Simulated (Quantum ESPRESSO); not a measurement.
# CaF2 (Fluorite): zone-centre phonons, part 2 of 4

Aim: the zone-centre modes of CaF2 (Fluorite).

Quantum ESPRESSO 7.5; DFT LDA, scalar-relativistic, plane waves, PseudoDojo norm-conserving pseudopotentials.

So far. Step 2 (A probe with smearing): A gap of 6.9 eV opens on this mesh, so the crystal is taken as an insulator; the start stands at -6.7 GPa. Step 4 (Ground state): The cell stands at -0.009 GPa, close enough for phonons.

### Step 5. Zone-centre response

At q = 0 one unit cell holds all displacements; symmetry groups them into irreducible representations that are solved one by one. The response to a field gives ε∞ and the Born charges, which polar modes need.

ph.in reads:

```
phonons
&inputph
   prefix = 'x'
   outdir = './tmp'
   fildyn = 'g.dyn'
   tr2_ph = 1.0d-18
   epsil = .true.
/
0.000000000000 0.000000000000 0.000000000000
```

The run is started by

```
> OMP_NUM_THREADS=1 mpirun -n 4 ph.x -nk 4 -in ph.in > ph.out
```

The log of the run:

```text
[banners, grids, parts of the stress and lines that vanish by symmetry left out]
[banner, memory and clock lines left out]
Program PHONON v.7.5

     ./tmp/x.save/

     IMPORTANT: XC functional enforced from input :
     Exchange-correlation= PW
                           (   1   4   0   0   0   0   0)
     Any further DFT definition will be discarded
     Please, verify this is what you really want

     G-vector sticks info

     Reading collected, re-writing distributed wavefunctions in ./tmp/

     Number and degeneracy of irreps per q-point
       N         xq(1)         xq(2)         xq(3)   N irreps
       1   0.000000000   0.000000000   0.000000000       3
        3   3   3

     Calculation of q =    0.0000000   0.0000000   0.0000000

     phonons

     bravais-lattice index     =            0
     lattice parameter (alat)  =       7.1094  a.u.
     unit-cell volume          =     254.0837 (a.u.)^3
     number of atoms/cell      =            3
     number of atomic types    =            2
     kinetic-energy cut-off    =      92.0000  Ry
     charge density cut-off    =     368.0000  Ry
     convergence threshold     =      1.0E-18
     beta                      =       0.7000
     number of iterations used =            4
     Exchange-correlation= PW
                           (   1   4   0   0   0   0   0)

     celldm(1)=    7.10936  celldm(2)=    0.00000  celldm(3)=    0.00000
     celldm(4)=    0.00000  celldm(5)=    0.00000  celldm(6)=    0.00000

     crystal axes: (cart. coord. in units of alat)
               a(1) = ( -0.7071  0.0000  0.7071 )
               a(2) = (  0.0000  0.7071  0.7071 )
               a(3) = ( -0.7071  0.7071  0.0000 )

     reciprocal axes: (cart. coord. in units 2 pi/alat)
               b(1) = ( -0.7071 -0.7071  0.7071 )
               b(2) = (  0.7071  0.7071  0.7071 )
               b(3) = ( -0.7071  0.7071 -0.7071 )

     Atoms inside the unit cell:

     Cartesian axes

     site n.  atom      mass           positions (alat units)
        1  Ca     40.0780   tau(    1) = (    0.00000    0.00000    0.00000  )
        2  F      18.9984   tau(    2) = (   -1.06066    1.06066    1.06066  )
        3  F      18.9984   tau(    3) = (   -0.35355    0.35355    0.35355  )

     Computing dynamical matrix for
                    q = (   0.0000000   0.0000000   0.0000000 )

     49 Sym.Ops. (with q -> -q+G )

     G cutoff =  471.1392  (  30395 G-vectors)     FFT grid: ( 45, 45, 45)
     number of k points=    29
                       cart. coord. in units 2pi/alat
        k(    1) = (   0.0000000   0.0000000   0.0000000), wk =   0.0039062
        k(    2) = (  -0.0883883   0.0883883  -0.0883883), wk =   0.0312500
        k(    3) = (  -0.1767767   0.1767767  -0.1767767), wk =   0.0312500
        [... further k-points left out ...]

     PseudoPot. # 1 for Ca read from file:
     ./pseudo/Ca.upf
     Pseudo is Norm-conserving + core correction, Zval = 10.0
     Using radial grid of 1724 points,  6 beta functions with:
                l(1) =   0
                l(2) =   0
                l(3) =   1
                l(4) =   1
                l(5) =   2
                l(6) =   2

     PseudoPot. # 2 for F  read from file:
     ./pseudo/F.upf
     Pseudo is Norm-conserving + core correction, Zval =  7.0
     Using radial grid of  824 points,  5 beta functions with:
                l(1) =   0
                l(2) =   0
                l(3) =   1
                l(4) =   1
                l(5) =   2

     Mode symmetry, O_h (m-3m)  point group:

     Electric field:
     Dielectric constant
     Born effective charges as d Force / d E

     Atomic displacements:
     There are    3 irreducible representations

     Representation     1      3 modes -  To be done

     Representation     2      3 modes -  To be done

     Representation     3      3 modes -  To be done

     Alpha used in Ewald sum =   2.8000

     Electric Fields Calculation

      iter #   1   av.it.:   6.8
      thresh= 1.000E-02 alpha_mix =  0.700 |ddv_scf|^2 =  2.110E-08

      iter #   2   av.it.:  13.2
      thresh= 1.452E-05 alpha_mix =  0.700 |ddv_scf|^2 =  2.921E-09

      iter #   3   av.it.:  12.7
      thresh= 5.405E-06 alpha_mix =  0.700 |ddv_scf|^2 =  4.221E-11

      iter #   4   av.it.:  13.1
      thresh= 6.497E-07 alpha_mix =  0.700 |ddv_scf|^2 =  8.182E-13

      iter #   5   av.it.:  12.5
      thresh= 9.046E-08 alpha_mix =  0.700 |ddv_scf|^2 =  1.549E-14

      iter #   6   av.it.:  12.9
      thresh= 1.245E-08 alpha_mix =  0.700 |ddv_scf|^2 =  3.287E-17

      iter #   7   av.it.:  12.4
      thresh= 5.733E-10 alpha_mix =  0.700 |ddv_scf|^2 =  1.498E-18

      iter #   8   av.it.:  12.6
      thresh= 1.224E-10 alpha_mix =  0.700 |ddv_scf|^2 =  8.367E-21

     End of electric fields calculation

          Dielectric constant in cartesian axis

          (       2.364581655       0.000000000       0.000000000 )
          (       0.000000000       2.364581655      -0.000000000 )
          (       0.000000000      -0.000000000       2.364581655 )

          Effective charges (d Force / dE) in cartesian axis without acoustic sum rule applied (asr)

           atom    1  Ca    Mean Z*:        2.38211
      Ex  (        2.38211        0.00000        0.00000 )
      Ey  (       -0.00000        2.38211       -0.00000 )
      Ez  (        0.00000       -0.00000        2.38211 )
           atom    2  F     Mean Z*:       -1.19095
      Ex  (       -1.19095       -0.00000       -0.00000 )
      Ey  (       -0.00000       -1.19095       -0.00000 )
      Ez  (       -0.00000       -0.00000       -1.19095 )
           atom    3  F     Mean Z*:       -1.19095
      Ex  (       -1.19095       -0.00000       -0.00000 )
      Ey  (       -0.00000       -1.19095        0.00000 )
      Ez  (       -0.00000        0.00000       -1.19095 )

          Effective charges Sum: Mean:        0.00020
              0.00020       -0.00000       -0.00000
             -0.00000        0.00020       -0.00000
             -0.00000       -0.00000        0.00020

          Effective charges (d Force / dE) in cartesian axis with asr applied:
           atom    1  Ca    Mean Z*:        2.38204
      E*x (        2.38204        0.00000        0.00000 )
      E*y (        0.00000        2.38204       -0.00000 )
      E*z (        0.00000       -0.00000        2.38204 )
           atom    2  F     Mean Z*:       -1.19102
      E*x (       -1.19102       -0.00000       -0.00000 )
      E*y (       -0.00000       -1.19102       -0.00000 )
      E*z (       -0.00000       -0.00000       -1.19102 )
           atom    3  F     Mean Z*:       -1.19102
      E*x (       -1.19102        0.00000        0.00000 )
      E*y (        0.00000       -1.19102        0.00000 )
      E*z (        0.00000        0.00000       -1.19102 )

     Representation #   1 modes #   1   2   3

     Self-consistent Calculation

      iter #   1   av.it.:   7.8
      thresh= 1.000E-02 alpha_mix =  0.700 |ddv_scf|^2 =  9.053E-07

      iter #   2   av.it.:  12.9
      thresh= 9.515E-05 alpha_mix =  0.700 |ddv_scf|^2 =  6.000E-09

      iter #   3   av.it.:  13.1
      thresh= 7.746E-06 alpha_mix =  0.700 |ddv_scf|^2 =  2.560E-11

      iter #   4   av.it.:  13.2
      thresh= 5.059E-07 alpha_mix =  0.700 |ddv_scf|^2 =  3.073E-13

      iter #   5   av.it.:  12.9
      thresh= 5.544E-08 alpha_mix =  0.700 |ddv_scf|^2 =  2.386E-16

      iter #   6   av.it.:  12.8
      thresh= 1.545E-09 alpha_mix =  0.700 |ddv_scf|^2 =  9.111E-18

[...]
End of self-consistent calculation

     Convergence has been achieved

     Representation #   2 modes #   4   5   6

     Self-consistent Calculation

[...]
End of self-consistent calculation

     Convergence has been achieved

     Representation #   3 modes #   7   8   9

     Self-consistent Calculation

      iter #   1   av.it.:   7.3
      thresh= 1.000E-02 alpha_mix =  0.700 |ddv_scf|^2 =  8.707E-07

      iter #   2   av.it.:  12.9
      thresh= 9.331E-05 alpha_mix =  0.700 |ddv_scf|^2 =  1.119E-07

      iter #   3   av.it.:  12.7
      thresh= 3.345E-05 alpha_mix =  0.700 |ddv_scf|^2 =  8.976E-10

      iter #   4   av.it.:  12.5
      thresh= 2.996E-06 alpha_mix =  0.700 |ddv_scf|^2 =  3.576E-12

      iter #   5   av.it.:  12.7
      thresh= 1.891E-07 alpha_mix =  0.700 |ddv_scf|^2 =  1.037E-14

      iter #   6   av.it.:  12.8
      thresh= 1.018E-08 alpha_mix =  0.700 |ddv_scf|^2 =  1.141E-16

      iter #   7   av.it.:  13.3
      thresh= 1.068E-09 alpha_mix =  0.700 |ddv_scf|^2 =  3.142E-19

     End of self-consistent calculation

     Convergence has been achieved

     Number of q in the star =    1
     List of q in the star:
          1   0.000000000   0.000000000   0.000000000

          Dielectric constant in cartesian axis

          (       2.364581655       0.000000000       0.000000000 )
          (       0.000000000       2.364581655      -0.000000000 )
          (       0.000000000      -0.000000000       2.364581655 )

          Effective charges (d Force / dE) in cartesian axis without acoustic sum rule applied (asr)

           atom    1  Ca    Mean Z*:        2.38211
      Ex  (        2.38211        0.00000        0.00000 )
      Ey  (       -0.00000        2.38211       -0.00000 )
      Ez  (        0.00000       -0.00000        2.38211 )
           atom    2  F     Mean Z*:       -1.19095
      Ex  (       -1.19095       -0.00000       -0.00000 )
      Ey  (       -0.00000       -1.19095       -0.00000 )
      Ez  (       -0.00000       -0.00000       -1.19095 )
           atom    3  F     Mean Z*:       -1.19095
      Ex  (       -1.19095       -0.00000       -0.00000 )
      Ey  (       -0.00000       -1.19095        0.00000 )
      Ez  (       -0.00000        0.00000       -1.19095 )

          Effective charges Sum: Mean:        0.00020
              0.00020       -0.00000       -0.00000
             -0.00000        0.00020       -0.00000
             -0.00000       -0.00000        0.00020

          Effective charges (d Force / dE) in cartesian axis with asr applied:
           atom    1  Ca    Mean Z*:        2.38204
      E*x (        2.38204        0.00000        0.00000 )
      E*y (        0.00000        2.38204       -0.00000 )
      E*z (        0.00000       -0.00000        2.38204 )
           atom    2  F     Mean Z*:       -1.19102
      E*x (       -1.19102       -0.00000       -0.00000 )
      E*y (       -0.00000       -1.19102       -0.00000 )
      E*z (       -0.00000       -0.00000       -1.19102 )
           atom    3  F     Mean Z*:       -1.19102
      E*x (       -1.19102        0.00000        0.00000 )
      E*y (        0.00000       -1.19102        0.00000 )
      E*z (        0.00000        0.00000       -1.19102 )

     Diagonalizing the dynamical matrix

     q = (    0.000000000   0.000000000   0.000000000 )

 **************************************************************************
     freq (    1) =      -0.083369 [THz] =      -2.780887 [cm-1]
     freq (    2) =      -0.083369 [THz] =      -2.780887 [cm-1]
     freq (    3) =      -0.083369 [THz] =      -2.780887 [cm-1]
     freq (    4) =       8.358694 [THz] =     278.816035 [cm-1]
     freq (    5) =       8.358694 [THz] =     278.816035 [cm-1]
     freq (    6) =       8.358694 [THz] =     278.816035 [cm-1]
     freq (    7) =      10.180014 [THz] =     339.568714 [cm-1]
     freq (    8) =      10.180014 [THz] =     339.568714 [cm-1]
     freq (    9) =      10.180014 [THz] =     339.568714 [cm-1]
 **************************************************************************

     Mode symmetry, O_h (m-3m)  point group:

     freq (   1-   3) =         -2.8  [cm-1]   --> T_1u G_15  G_4- I
     freq (   4-   6) =        278.8  [cm-1]   --> T_1u G_15  G_4- I
     freq (   7-   9) =        339.6  [cm-1]   --> T_2g G_25' G_5+ R
```

It took 4.6 min on 4 MPI ranks of Arm Neoverse V1, shared host; 18 min of CPU time.

Read from the output:

```
miss of the charge sum rule                                       : 2.10e-4 e
largest acoustic frequency at the zone centre before the sum rule : -2.78 cm⁻¹
highest optical zone-centre mode (no LO-TO term)                  : 339.6 cm⁻¹
lowest optical zone-centre mode                                   : 278.8 cm⁻¹
mean high-frequency dielectric constant                           : 2.365
largest Born charge in size (third of the trace)                  : 2.382 e
```

Born charge (rows field, columns displacement), before the sum rule (e), principal values of the symmetric part by kind of site:

```tsv
atom	atoms with these values	low	middle	high	mean
Ca1	1	2.38	2.38	2.38	2.38
F2	2	-1.19	-1.19	-1.19	-1.19
```

In full for Ca1:

```
2.38 0.00 0.00
0.00 2.38 0.00
0.00 0.00 2.38
```

High-frequency dielectric tensor:

```
2.36 0.00 0.00
0.00 2.36 0.00
0.00 0.00 2.36
```

The acoustic modes at Γ come out as far as 2.8 cm⁻¹ from zero, where they should vanish, a small numerical error; the Born charges miss their sum rule by 2.1e-4 e, which is good.

### Step 6. Zone-centre analysis

A rigid shift of the crystal must cost nothing, but grids and finite bases break this; the acoustic sum rule is imposed before the matrix is diagonalised again. With Born charges the intensities follow, and the static dielectric tensor.

dynmat.in reads:

```
&input
   fildyn = 'g.dyn'
   asr = 'simple'
   fileig = 'dynmat.eig'
   lperm = .true.
/
```

The run is started by

```
> dynmat.x -in dynmat.in > dynmat.out
```

The log of the run:

```text
[banner, memory and clock lines left out]
Program DYNMAT v.7.5

     Reading Dynamical Matrix from file g.dyn
     ...Force constants read
     ...epsilon and Z* read
     A direction for q was not specified:TO-LO splitting will be absent

     Polarizability (A^3 units)
     multiply by 0.687351 for Clausius-Mossotti correction
         4.088554    0.000000    0.000000
         0.000000    4.088554   -0.000000
         0.000000   -0.000000    4.088554

     IR activities are in (D/A)^2/amu units

# mode   [cm-1]    [THz]      IR
    1     -0.00   -0.0000    0.0000
    2     -0.00   -0.0000    0.0000
    3     -0.00   -0.0000    0.0000
    4    278.83    8.3591    6.7116
    5    278.83    8.3591    6.7116
    6    278.83    8.3591    6.7116
    7    339.59   10.1806    0.0000
    8    339.59   10.1806    0.0000
    9    339.59   10.1806    0.0000

Electronic dielectric permittivity tensor (relative, adimensional)
         2.364582    0.000000    0.000000
         0.000000    2.364582   -0.000000
         0.000000   -0.000000    2.364582

 ... with zone-center polar mode contributions
         7.254689    0.000000    0.000000
         0.000000    7.254689    0.000000
         0.000000    0.000000    7.254689

[end of the log left out, with the tail of the file of modes that dynmat.x writes under the same name]
```

Run time: 0.46 s. Hardware: 1 thread.

Read from the output:

```yaml
mean_static_dielectric_constant: 7.255
```

Unit eigenvectors of the mass-weighted matrix after the sum rule; no LO-TO term. The modes at Γ (shares of kinetic energy by element, %):

```tsv
mode	frequency (cm⁻¹)	symmetry	Ca %	F %
1	0.0	acoustic	51	49
2	0.0	acoustic	51	49
3	0.0	acoustic	51	49
4	278.8	T1u	49	51
5	278.8	T1u	49	51
6	278.8	T1u	49	51
7	339.6	T2g	0	100
8	339.6	T2g	0	100
9	339.6	T2g	0	100
```

Displacements in mode 5 (278.8 cm⁻¹), the largest set to 1:
```
Ca1 -0.29  0.95 -0.38
F2   0.30 -1.00  0.41
F3   0.30 -1.00  0.41
```

Displacements in mode 9 (339.6 cm⁻¹), the largest set to 1:
```
Ca1  0.00  0.00  0.00
F2   0.21  0.22  1.00
F3  -0.21 -0.22 -1.00
```

Degenerate modes summed, no LO-TO term. Infrared lines, with heights relative to the strongest:

```tsv
position (cm⁻¹)	lines merged	label	IR intensity, relative
279	3	T1u	100
340	3	T2g	0.0
```

Static dielectric tensor (ions relaxed, fixed cell):

```
7.25 0.00 0.00
0.00 7.25 0.00
0.00 0.00 7.25
```

The rule moves no optical mode by more than 0.1 cm⁻¹.

### Step 7. Modes along a direction of q (1 0 0)

A longitudinal polar mode sets up a macroscopic field that stiffens it; the term hangs on the direction from which q goes to zero.

dynmat.in reads:

```
&input
   fildyn = 'g.dyn'
   asr = 'simple'
   fileig = 'dynmat.eig'
   q(1) = 1.0
   q(2) = 0.0
   q(3) = 0.0
/
```

The run is started by

```
> dynmat.x -in dynmat.in > dynmat.out
```

The log of the run:

```text
[banner, memory and clock lines left out]
Program DYNMAT v.7.5

     Reading Dynamical Matrix from file g.dyn
     ...Force constants read
     ...epsilon and Z* read

     Polarizability (A^3 units)
     multiply by 0.687351 for Clausius-Mossotti correction
         4.088554    0.000000    0.000000
         0.000000    4.088554   -0.000000
         0.000000   -0.000000    4.088554

     IR activities are in (D/A)^2/amu units

# mode   [cm-1]    [THz]      IR
    1     -0.00   -0.0000    0.0000
    2     -0.00   -0.0000    0.0000
    3      0.00    0.0000    0.0000
    4    278.83    8.3591    6.7116
    5    278.83    8.3591    6.7116
    6    339.59   10.1806    0.0000
    7    339.59   10.1806    0.0000
    8    339.59   10.1806    0.0000
    9    488.40   14.6418    6.7116

[end of the log left out, with the tail of the file of modes that dynmat.x writes under the same name]
```

Wall time 0.46 s (1 thread).

Read from the output:

```yaml
highest_mode_moved_by_the_lo_to_term: 488.4 cm⁻¹
```

Zone-centre frequencies as printed; negative means imaginary. Modes:

```tsv
mode	frequency (cm⁻¹)
1	0
2	0
3	0
4	278.8
5	278.8
6	339.6
7	339.6
8	339.6
9	488.4
```

The field moves one mode, from 279 to 488 cm⁻¹; the others stay.

### Step 8. Ground state, volume × 0.94

Bonds stiffen under compression, so frequencies follow the volume; the atoms are not relaxed anew.

scf.in reads:

```
&control
   calculation = 'scf'
   prefix = 'x'
   outdir = './tmp'
   pseudo_dir = './pseudo'
   tprnfor = .true.
   tstress = .true.
/
&system
   ibrav = 0
   nat = 3
   ntyp = 2
   ecutwfc = 92.0
   occupations = 'fixed'
   nbnd = 14
/
&electrons
   conv_thr = 1.0d-12
   mixing_beta = 0.7
   electron_maxstep = 100
/
ATOMIC_SPECIES
 Ca     40.0780  Ca.upf
 F      18.9984  F.upf
CELL_PARAMETERS angstrom
    -2.605909483    0.000000000    2.605909483
     0.000000000    2.605909483    2.605909483
    -2.605909483    2.605909483    0.000000000
ATOMIC_POSITIONS crystal
 Ca     0.000000000   0.000000000   0.000000000
 F      0.750000000   0.750000000   0.750000000
 F      0.250000000   0.250000000   0.250000000
K_POINTS automatic
 8 8 8 0 0 0
```

The run is started by

```
> OMP_NUM_THREADS=1 mpirun -n 4 pw.x -nk 4 -in scf.in > scf.out
```

The log of the run:

```text
[banners, grids, parts of the stress and lines that vanish by symmetry left out]
[banner, memory and clock lines left out]
Program PWSCF v.7.5

[...]
kinetic-energy cutoff     =      92.0000  Ry
     charge density cutoff     =     368.0000  Ry
     scf convergence threshold =      1.0E-12
[...]
Exchange-correlation= SLA  PW   NOGX NOGC
                           (   1   4   0   0   0   0   0)
[...]
48 Sym. Ops., with inversion, found
[...]
number of k points=    29
[...]
c_bands:  1 eigenvalues not converged
[...]
End of self-consistent calculation
[...]
highest occupied, lowest unoccupied level (ev):     4.4498   12.2746
!    total energy              =    -176.20233967 Ry
[...]
convergence has been achieved in  13 iterations
[...]
atom    1 type  1   force =     0.00000000    0.00000000    0.00000000
     atom    2 type  2   force =    -0.00000000   -0.00000000    0.00000000
     atom    3 type  2   force =     0.00000000    0.00000000    0.00000000
     Total force =     0.000000     Total SCF correction =     0.000000
[...]
total   stress  (Ry/bohr**3)                   (kbar)     P=       72.39
[...]
XML data file, charge density, pseudopotentials, collected wavefunctions
```

Wall time 13 s (4 MPI ranks); 52 s of CPU time.

Read from the output:

| Item | Value |
| --- | --- |
| volume per atom | 11.80 Å³ |
| pressure | 7.239 GPa |
| gap on the k-mesh | 7.825 eV |

[end of part 2 of 4]

[Host names and launcher messages were left out of these logs when they were recorded.]

[Logs are printed without paths, hosts, clocks, repeated set-up lines and the standing remarks that a program may print on its own settings, such as how far it seeks lower states.]

[Hosts, paths, dates, database ids (printed as entryN), source tags and the programs' standing remarks are cut or masked in the printed files.]
